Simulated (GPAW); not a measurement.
# MgTe (F-43m): G0W0 on several meshes in GPAW

Aim: the GW shift of MgTe (F-43m) against the k mesh.

Calculated with GPAW 26.7.0; LDA and many-body steps on it, plane waves.

Most raw output is cut from this account.

### Step 1. The structure

Symmetry: F-43m, No. 216, cubic system. Conventional cell: a = 6.464 Å, b = 6.464 Å, c = 6.464 Å, α = 90.00°, β = 90.00°, γ = 90.00°. Nearest to Mg lie 4 Te at 2.80 Å. Nearest to Te lie 4 Mg at 2.80 Å. Farther neighbours and most contacts between anions are not listed.

As a file:

```cif
data_structure
_symmetry_space_group_name_H-M 'F-43m'
_symmetry_Int_Tables_number 216
_cell_length_a 6.4640
_cell_length_b 6.4640
_cell_length_c 6.4640
_cell_angle_alpha 90.000
_cell_angle_beta 90.000
_cell_angle_gamma 90.000
_cell_volume 270.09
loop_
_atom_site_label
_atom_site_type_symbol
_atom_site_symmetry_multiplicity
_atom_site_Wyckoff_symbol
_atom_site_fract_x
_atom_site_fract_y
_atom_site_fract_z
_atom_site_occupancy
Mg1 Mg 4 a 0.00000 0.00000 0.00000 1
Te1 Te 4 c 0.25000 0.25000 0.25000 1
```

The cell and positions are those that the Materials Project relaxed with its own functionals (PBE, PBE+U or r2SCAN), kept fixed. Spin-orbit coupling is left out unless a step names it.

### Step 2. Empty states on the mesh, 4×4×4 mesh, 443 bands

This step: GPAW 26.7.0; DFT, LDA, plane waves, PAW.

The sums over transitions need many empty states on a uniform mesh; this step solves for them.

File run.py:

```python
import json
import numpy as np
from gpaw.mpi import world
from gpaw import GPAW

calc = GPAW('gs.gpw').fixed_density(kpts={'size': (4, 4, 4), 'gamma': True},
    parallel={'domain': 1, 'band': 1},
    txt='nscf.txt')
calc.diagonalize_full_hamiltonian(nbands=443)
calc.write('full.gpw', mode='all')
res = {}
kpts = calc.get_ibz_k_points()
res['kpts'] = kpts
res['eigenvalues'] = [calc.get_eigenvalues(kpt=k) for k in range(len(kpts))]
res['n_electrons'] = calc.get_number_of_electrons()

if world.rank == 0:
    with open('result.json', 'w') as f:
        json.dump(res, f, default=lambda x: x.tolist())
```

Started as:

```
mpirun -n 4 gpaw python run.py
```

Elapsed: 9.3 s, on 4 MPI ranks of Arm Neoverse V2, shared host; peak memory 1.4 GiB; 37 s of CPU time.

Numbers from this step:

* gap: 2.195 eV
* k of the valence top: 0, 0, 0
* k of the conduction bottom: 0, 0, 0
* least direct gap: 2.195 eV
* k points computed: 8
* lowest point of the top converged band, above the valence top: 188.8441 eV

On this mesh the gap is 2.195 eV.

### Step 3. 4×4×4

Now the one-shot GW correction: screening in the RPA, then the self-energy of the levels asked for.

This step: G0W0 on LDA, plane waves, PAW.

File run.py:

```python
import json
import numpy as np
from gpaw.mpi import world
from gpaw.response.g0w0 import G0W0

gw = G0W0('full.gpw',
    filename='gw',
    kpts=[0],
    bands=(6, 10),
    ecut=60,
    nbands=71,
    integrate_gamma='WS',
    ppa=True)
gw.calculate()
res = {mode: {k: v for k, v in r.items() if k != 'sigma_eskwn'}
       for mode, r in gw.all_results.items()}

if world.rank == 0:
    with open('result.json', 'w') as f:
        json.dump(res, f, default=lambda x: x.tolist())
```

Started as:

```
mpirun -n 4 gpaw python run.py
```

Elapsed: 11 s, on 4 MPI ranks; peak memory 0.98 GiB; 44 s of CPU time.

This step gave:

- G0W0 gap on the points computed: 3.380 eV
- least direct G0W0 gap on the computed points: 3.380 eV
- Z at the valence top: 0.7871
- Z at the conduction bottom: 0.8088
- starting gap on the mesh: 2.195 eV
- k of the valence top: 0, 0, 0
- k of the conduction bottom: 0, 0, 0

The gap on the mesh goes from 2.20 eV to 3.38 eV, a correction of +1.18 eV.

### Step 4. Empty states on the mesh, 6×6×6 mesh, 81 bands

This step: DFT, LDA, plane waves, PAW.

File run.py:

```python
import json
import numpy as np
from gpaw.mpi import world
from gpaw import GPAW

calc = GPAW('gs.gpw').fixed_density(kpts={'size': (6, 6, 6), 'gamma': True},
    nbands=94,
    convergence={'bands': 81},
    txt='nscf.txt')
calc.write('full.gpw', mode='all')
res = {}
kpts = calc.get_ibz_k_points()
res['kpts'] = kpts
res['eigenvalues'] = [calc.get_eigenvalues(kpt=k) for k in range(len(kpts))]
res['n_electrons'] = calc.get_number_of_electrons()

if world.rank == 0:
    with open('result.json', 'w') as f:
        json.dump(res, f, default=lambda x: x.tolist())
```

Started as:

```
mpirun -n 4 gpaw python run.py
```

Wall time 15 s (4 MPI ranks); peak memory 0.7 GiB.

Numbers from this step:

```
gap                                                           : 2.195 eV
k of the valence top                                          : 0, 0, 0
k of the conduction bottom                                    : 0, 0, 0
least direct gap                                              : 2.195 eV
k points computed                                             : 16
lowest point of the top converged band, above the valence top : 53.6880 eV
```

On this mesh the gap is 2.195 eV.

### Step 5. 6×6×6

This step: G0W0 on LDA, plane waves, PAW.

File run.py:

```python
import json
import numpy as np
from gpaw.mpi import world
from gpaw.response.g0w0 import G0W0

gw = G0W0('full.gpw',
    filename='gw',
    kpts=[0],
    bands=(6, 10),
    ecut=60,
    nbands=71,
    integrate_gamma='WS',
    ppa=True)
gw.calculate()
res = {mode: {k: v for k, v in r.items() if k != 'sigma_eskwn'}
       for mode, r in gw.all_results.items()}

if world.rank == 0:
    with open('result.json', 'w') as f:
        json.dump(res, f, default=lambda x: x.tolist())
```

Started as:

```
mpirun -n 4 gpaw python run.py
```

It took 47 s on 4 MPI ranks; peak memory 1.4 GiB; 3.1 min of CPU time.

Numbers from this step:

```
G0W0 gap on the points computed              : 3.364 eV
least direct G0W0 gap on the computed points : 3.364 eV
Z at the valence top                         : 0.7875
Z at the conduction bottom                   : 0.8106
starting gap on the mesh                     : 2.195 eV
k of the valence top                         : 0, 0, 0
k of the conduction bottom                   : 0, 0, 0
```

Against G0W0 in GPAW (4×4×4 mesh, 71 bands, screening to 60 eV, Godby-Needs plasmon pole), the gap moves by −0.016 eV.

### Step 6. The runs together

Times are wall times on 4 MPI ranks of Arm Neoverse V2, shared host, good to a factor of about two.

```csv
run,mesh,bands,screening cutoff (eV),DFT gap (eV),gap on the mesh (eV),direct (eV),time
4×4×4,4×4×4,71,60,2.195,3.380,3.380,11 s
6×6×6,6×6×6,71,60,2.195,3.364,3.364,47 s
```

### Step 7. Outcome

| Quantity | Value |
| --- | --- |
| 4×4×4 | 3.380 eV |
| 6×6×6 | 3.364 eV |
| known limits | not at the basis limit; no spin-orbit coupling |

6×6×6: −0.016 eV against 4×4×4. Bands and cutoff are finite, so the gap is not at the basis limit. The miss can reach some tenths of an eV and take either sign; the mesh is an error of its own. These stock PAW sets were not made for GW; the filled d or f shell of Te lies in the frozen core, which bears on start and correction. In the G0W0 runs levels were corrected at 1 k point alone, so a gap called «on the mesh» is the least over those, and an edge elsewhere would be missed. The many-body steps are scalar-relativistic: spin-orbit coupling is not in them.

[Paths, hosts, dates, memory and timing lines, banners, echoed tables and standing remarks are left out of the program output.]

[Logs are printed without paths, hosts, clocks, repeated set-up lines and the standing remarks that a program may print on its own settings, such as how far it seeks lower states.]

[Runs of the session that timed out or met a known fault of the program may be left out.]

[Hosts, paths, dates, database ids (printed as entryN), source tags and the programs' standing remarks are cut or masked in the printed files.]
